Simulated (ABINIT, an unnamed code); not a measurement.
# CsLiMoO4 (F-43m): Bethe-Salpeter spectra with ABINIT, part 3 of 3

Aim: the absorption spectrum of CsLiMoO4 (F-43m) with electron-hole interaction, and what each part of the kernel does.

ABINIT 10.8.3 and the unnamed code; LDA and many-body steps on it, plane waves. Known limits of the many-body steps: not at the basis limit; no spin-orbit coupling; coarse k mesh; bindings not settled in the k mesh.

So far. Step 8 (Dielectric constant by perturbation theory): The field response gives a mean ε∞ of 2.59, which the model screening below takes as its input. Step 10 (Empty states on the mesh, 4×4×4 mesh, 44 bands): On this mesh the gap is 4.447 eV.

## (12) Empty states on the mesh, 4×4×4 mesh, 44 bands

This step: DFT, LDA, plane waves, norm-conserving pseudopotentials.

run.abi reads:

```
acell 3*1.0 Angstrom
rprim 
  0.000000000000 4.196030970000 4.196030970000
  4.196030970000 -0.000000000000 4.196030970000
  4.196030970000 4.196030970000 0.000000000000
ntypat 4
znucl 55 3 42 8
natom 7
typat 1 2 3 4 4 4 4
xred 
  0.750000000000 0.750000000000 0.750000000000
  0.500000000000 0.500000000000 0.500000000000
  0.250000000000 0.250000000000 0.250000000000
  0.886367480000 0.371210840000 0.371210840000
  0.371210840000 0.371210840000 0.886367480000
  0.371210840000 0.886367480000 0.371210840000
  0.371210840000 0.371210840000 0.371210840000
pp_dirpath "pseudos"
pseudos "Cs.upf, Li.upf, Mo.upf, O.upf"
ecut 36
ngkpt 4 4 4
nshiftk 1
shiftk 0.11 0.21 0.31
kptopt 3
chksymbreak 0
iscf -2
irdden 1
istwfk *1
nband 44
nbdbuf 4
tolwfr 1e-09
nstep 60
prtvol 0
indata_prefix "in"
outdata_prefix "out"
tmpdata_prefix "tmp"
```

On the command line:

```bash
OMP_NUM_THREADS=1 mpirun -n 4 abinit run.abi > log
```

Numbers of over 12 decimals in the logs are rounded to 6 here.

What it wrote:

```text
.Version 10.8.3 of ABINIT. v10.8.2 released Aug 2026.

 Symmetries : space group F-4 3 m (#216); Bravais cF (face-center cubic)
[... echo of the input left out ...]
== DATASET  1 ==================================================================
-   mpi_nproc: 4, omp_nthreads: 1 (-1 if OMP is not activated)

--- !DatasetInfo
iteration_state: {dtset: 1, }
dimensions: {natom: 7, nkpt: 64, mband: 44, nsppol: 1, nspinor: 1, nspden: 1, mpw: 10313, }
cutoff_energies: {ecut:  36.0, pawecutdg:  -1.0, }
[...]
-0.00218    0.16489    0.16843    0.16879    0.24471    0.24537    0.24573    0.28558
   0.28688    0.28689    0.32743    0.32853    0.42140    0.43908    0.43962    0.44250
   0.44370    0.44891    0.45107    0.50394
 prteigrs : prtvol=0 or 1, do not print more k-points.

== END DATASET(S) ==============================================================
================================================================================

 -outvars: echo values of variables after computation  --------
            nband          44
             nkpt          64
          spgroup         216
 [... the other variables as echoed above ...]

 Calculation completed.
```

Numbers from this step:

| Quantity | Value |
| --- | --- |
| gap | 4.447 eV |
| k of the valence top | -0.4725, -0.4475, -0.4225 |
| k of the conduction bottom | 0.0275, -0.4475, -0.4225 |
| least direct gap | 4.546 eV |
| k points computed | 64 |
| lowest point of the top converged band, above the valence top | 11.49 eV |

On this mesh the gap is 4.447 eV.

## (13) Denser, shifted k mesh (4×4×4)

This step: Bethe-Salpeter equation on LDA with a scissors shift, plane waves, norm-conserving pseudopotentials.

Changes to run.abi since step 12:

```diff
@@ -25,10 +25,23 @@
 chksymbreak 0
-iscf -2
+istwfk *1
+occopt 1
+irdwfk 1
+optdriver 99
+bs_calctype 1
+mbpt_sciss 1.752 eV
+bs_loband 16
+nband 35
+bs_exchange_term 1
+bs_coulomb_term 21
+bs_coupling 0
+bs_algorithm 2
+bs_freq_mesh 0 12 0.1 eV
+zcut 0.15 eV
+ecuteps 3
+ecutwfn 18
+inclvkb 2
+mdf_epsinf 2.59
 irdden 1
-istwfk *1
-nband 44
-nbdbuf 4
-tolwfr 1e-09
-nstep 60
-prtvol 0
+bs_haydock_niter 300
+bs_haydock_tol -0.02 0
 indata_prefix "in"
```

What it wrote:

```text
.Version 10.8.3 of ABINIT. v10.8.2 released Aug 2026.

 Symmetries : space group F-4 3 m (#216); Bravais cF (face-center cubic)
[... echo of the input left out ...]
== DATASET  1 ==================================================================
-   mpi_nproc: 4, omp_nthreads: 1 (-1 if OMP is not activated)

--- !DatasetInfo
iteration_state: {dtset: 1, }
dimensions: {natom: 7, nkpt: 64, mband: 35, nsppol: 1, nspinor: 1, nspden: 1, mpw: 3669, }
cutoff_energies: {ecut:  18.0, pawecutdg:  -1.0, }
[...]
0.1000   2.4724   0.0011   2.1609   0.0005   2.0621   0.0005
   0.2000   2.4735   0.0023   2.1614   0.0010   2.0626   0.0010
[...]
0.8000   2.4964   0.0094   2.1718   0.0042   2.0728   0.0041
   0.9000   2.5030   0.0106   2.1748   0.0048   2.0757   0.0047

== END DATASET(S) ==============================================================
================================================================================

 -outvars: echo values of variables after computation  --------
           etotal      0.0000000000E+00
            nband          35
             nkpt          64
          spgroup         216
 [... the other variables as echoed above ...]

 Calculation completed.
```

Numbers from this step:

* direct gap of the transition levels: 6.298 eV
* transitions in the window: 6400
* Coulomb term of one mesh cell: 0.7464 eV

## (14) Negative scissors

Changes to run.abi since step 13:

```diff
@@ -20,6 +20,6 @@
 ecut 36
-ngkpt 4 4 4
+ngkpt 2 2 2
 nshiftk 1
-shiftk 0.11 0.21 0.31
-kptopt 3
+shiftk 0 0 0
+kptopt 1
 chksymbreak 0
@@ -30,18 +30,15 @@
 bs_calctype 1
-mbpt_sciss 1.752 eV
-bs_loband 16
-nband 35
+mbpt_sciss -3.0 eV
+bs_loband 19
+nband 30
 bs_exchange_term 1
-bs_coulomb_term 21
+bs_coulomb_term 11
 bs_coupling 0
-bs_algorithm 2
-bs_freq_mesh 0 12 0.1 eV
+bs_algorithm 1
+bs_freq_mesh 0 4 0.05 eV
 zcut 0.15 eV
-ecuteps 3
+ecuteps 3.6
 ecutwfn 18
 inclvkb 2
-mdf_epsinf 2.59
-irdden 1
-bs_haydock_niter 300
-bs_haydock_tol -0.02 0
+irdscr 1
 indata_prefix "in"
```

What it wrote:

```text
.Version 10.8.3 of ABINIT. v10.8.2 released Aug 2026.

 Symmetries : space group F-4 3 m (#216); Bravais cF (face-center cubic)
[... echo of the input left out ...]
== DATASET  1 ==================================================================
-   mpi_nproc: 4, omp_nthreads: 1 (-1 if OMP is not activated)

--- !DatasetInfo
iteration_state: {dtset: 1, }
dimensions: {natom: 7, nkpt: 3, mband: 30, nsppol: 1, nspinor: 1, nspden: 1, mpw: 3695, }
cutoff_energies: {ecut:  18.0, pawecutdg:  -1.0, }
electrons: {nelect:   5.00000000E+01, charge:   0.00000000E+00, occopt:   1.00000000E+00, tsmear:   1.00000000E-02, }

 Exciton: Calculation of dielectric properties by solving the Bethe-Salpeter equation
 in frequency domain and reciprocal space on a transitions basis set.
 Based on a program developed by L. Reining, V. Olevano, F. Sottile,
 S. Albrecht, and G. Onida. Incorporated in ABINIT by M. Giantomassi.

.Using double precision arithmetic ; gwpc =  8

[... cell and pseudopotentials left out ...]
--------------------------------------------------------------------------------

 ==== K-mesh for the wavefunctions ====
 Number of points in the irreducible wedge :     3
[... list of points left out ...]
 Together with 24 symmetry operations and time-reversal symmetry
 yields     8 points in the full Brillouin Zone.

 ==== Q-mesh for the screening function ====
 Number of points in the irreducible wedge :     3
[... list of points left out ...]
 Together with 24 symmetry operations and time-reversal symmetry
 yields     8 points in the full Brillouin Zone.

 vcoul_init : cutoff-mode = AUXILIARY_FUNCTION
 q-points for optical limit:   1
     1)      0.000010    0.000020    0.000030
 setmesh: FFT mesh size selected  =    32x   32x   32
[...]
average of density, n =  0.050097
 r_s =    1.6828
 omega_plasma =   21.5905 [eV]

. Writing resonant excitonic Hamiltonian on file out_BSR; file size=   0.00 [Gb].
 Direct diagonalization of the resonant excitonic Hamiltonian, Matrix size= 280
. Using LAPACK sequential version.
 Excitonic eigenvalues in eV up to n=   32
  -1.03171  -1.02155  -0.97913  -0.72279  -0.68256  -0.67064  -0.45908  -0.34078
  -0.33345   0.07710   0.14090   0.16106   0.17561   0.20792   0.23729   0.43003
   0.45333   0.46977   0.49864   0.50253   0.51930   0.52749   0.54974   0.57678
   0.58331   0.58661   0.62249   0.62977   0.63209   0.63498   0.65012   0.65850

 First excitonic eigenvalue=   -1.03 [eV]
 Last  excitonic eigenvalue=    6.57 [eV]

 GW  direct gap       1.49  0.00 [eV]
 EXC direct gap       0.08  0.00 [eV]
 EXC binding energy   1.42  0.00 [eV]

 Excitonic eigenvalues up to the GW energy gap [eV]
 10 (  0.08  0.00)
 11 (  0.14  0.00)
 12 (  0.16  0.00)
[...]
85 (  1.49  0.00)
 86 (  1.49  0.00)

 Macroscopic dielectric function:
 omega [eV] <KS_RPA_nlf>  <GW_RPA_nlf>  <BSE>
   0.0000   2.0053   0.0000   3.1731   0.0000   2.9711   0.0000
   0.0500   2.0054   0.0005   3.1741   0.0063   2.9545   0.1778
   0.1000   2.0056   0.0009   3.1772   0.0126   2.8923   0.3606
[...]
0.4000   2.0103   0.0038   3.2409   0.0544   2.1484   0.4263
   0.4500   2.0117   0.0043   3.2599   0.0627   2.1120   0.3940

 Writing KS-RPA macroscopic dielectric function without local fields to file: out_RPA_NLF_MDF
 Writing GW-RPA macroscopic dielectric function without local fields to file: out_GW_NLF_MDF
 Writing EXC Macroscopic dielectric function to file: out_EXC_MDF

== END DATASET(S) ==============================================================
================================================================================

 -outvars: echo values of variables after computation  --------
           etotal      0.0000000000E+00
            nband          30
             nkpt           3
          spgroup         216
 [... the other variables as echoed above ...]

 Calculation completed.
```

The run ended normally, though the input holds a fault or crude settings.

The fault put into this input: negative scissors.

## (15) The runs together

| run | mesh | transitions | broadening (eV) | direct gap (eV) | lowest state (eV) | binding (eV) | mesh cell's term (eV) | tallest peak (eV) | height |
| --- | --- | --- | --- | --- | --- | --- | --- | --- | --- |
| excitons | 2×2×2 | 1152 | 0.15 | 6.245 | 3.688 | 2.557 | 1.562 | 7.70 | 3.31 |
| triplet (no exchange term) | 2×2×2 | 504 | 0.15 | 6.245 | 3.468 | 2.777 | 1.562 | - | - |
| beyond Tamm-Dancoff | 2×2×2 | 504 | 0.15 | 6.245 | 3.700 | 2.545 | 1.562 | 7.70 | 1.94 |
| model screening | 2×2×2 | 1152 | 0.15 | 6.245 | - | - | 1.493 | 7.70 | 4.14 |
| denser, shifted k mesh (4×4×4) | 4×4×4 | 6400 | 0.15 | 6.298 | - | - | 0.746 | 8.20 | 2.99 |
| denser, shifted k mesh (4×4×4) | 4×4×4 | 6400 | 0.15 | 6.298 | - | - | 0.746 | 8.20 | 2.99 |

## (16) Outcome

- excitons: lowest state 3.688 eV (not settled in the k mesh)
- triplet (no exchange term): lowest state 3.468 eV (not settled in the k mesh)
- beyond Tamm-Dancoff: lowest state 3.700 eV (not settled in the k mesh)
- model screening: tallest peak 7.7 eV
- denser, shifted k mesh (4×4×4): tallest peak 8.2 eV
- denser, shifted k mesh (4×4×4): tallest peak 8.2 eV

What this shows: On the 2×2×2 mesh the lowest exciton lies at 3.688 eV, 2.557 eV below the direct gap; one cell of the mesh carries a screened Coulomb term of 1.56 eV, so this binding is not shown settled. Triplet (no exchange term), against «excitons (2×2×2)»: the lowest state moves by −0.220 eV (keys changed: bs_loband, nband, bs_exchange_term and bs_freq_mesh). Triplets are dark. Beyond Tamm-Dancoff, against «excitons (2×2×2)»: the lowest state moves by +0.012 eV (keys changed: bs_loband, nband, bs_coupling and bs_freq_mesh). Model screening, against «excitons (2×2×2)»: the tallest peak stays (keys changed: bs_coulomb_term, bs_algorithm, irdscr, mdf_epsinf, irdden, bs_haydock_niter and bs_haydock_tol). Denser, shifted k mesh (4×4×4), against «model screening (2×2×2)»: the tallest peak goes from 7.70 eV to 8.20 eV (keys changed: ngkpt, shiftk, kptopt, bs_loband, nband, ecuteps and the band window). Denser, shifted k mesh (4×4×4), against «denser, shifted k mesh (4×4×4)»: the tallest peak stays. For «beyond Tamm-Dancoff» the program prints the energy to 0.01 eV alone, so further digits and smaller shifts mean nothing. A rigid shift treats all transitions alike. In the G0W0 table the openings from the upper filled bands to the empty bands at the same k run from +1.70 to +3.37 eV (median +3.21), where the shift is +1.75 eV, so peaks stand off by such differences. Lines within a few meV of each other can be one level split by numerical noise, or distinct levels. Screening is static and electronic alone, and only transitions inside the band window count. The 2×2×2 mesh is coarse for this cell, which bears on the long-range parts of exchange and screening. The many-body steps are scalar-relativistic: spin-orbit coupling is not in them.

[Paths, hosts, dates, memory and timing lines, banners, echoed tables and standing remarks are left out of the program output.]

[Logs are printed without paths, hosts, clocks, repeated set-up lines and the standing remarks that a program may print on its own settings, such as how far it seeks lower states.]

[Runs of the session that timed out or met a known fault of the program may be left out.]

[Hosts, paths, dates, database ids (printed as entryN), source tags and the programs' standing remarks are cut or masked in the printed files.]

[G0W0 gaps are taken among the corrected bands and points alone; a level outside them can change the order at an edge.]

[Where the unnamed code stands beside ABINIT at settings called matched, ABINIT's density can come from a denser mesh and the files from another edition; pairs whose starting gaps differed by over 0.03 eV were left out, so agreement reads better than it is.]
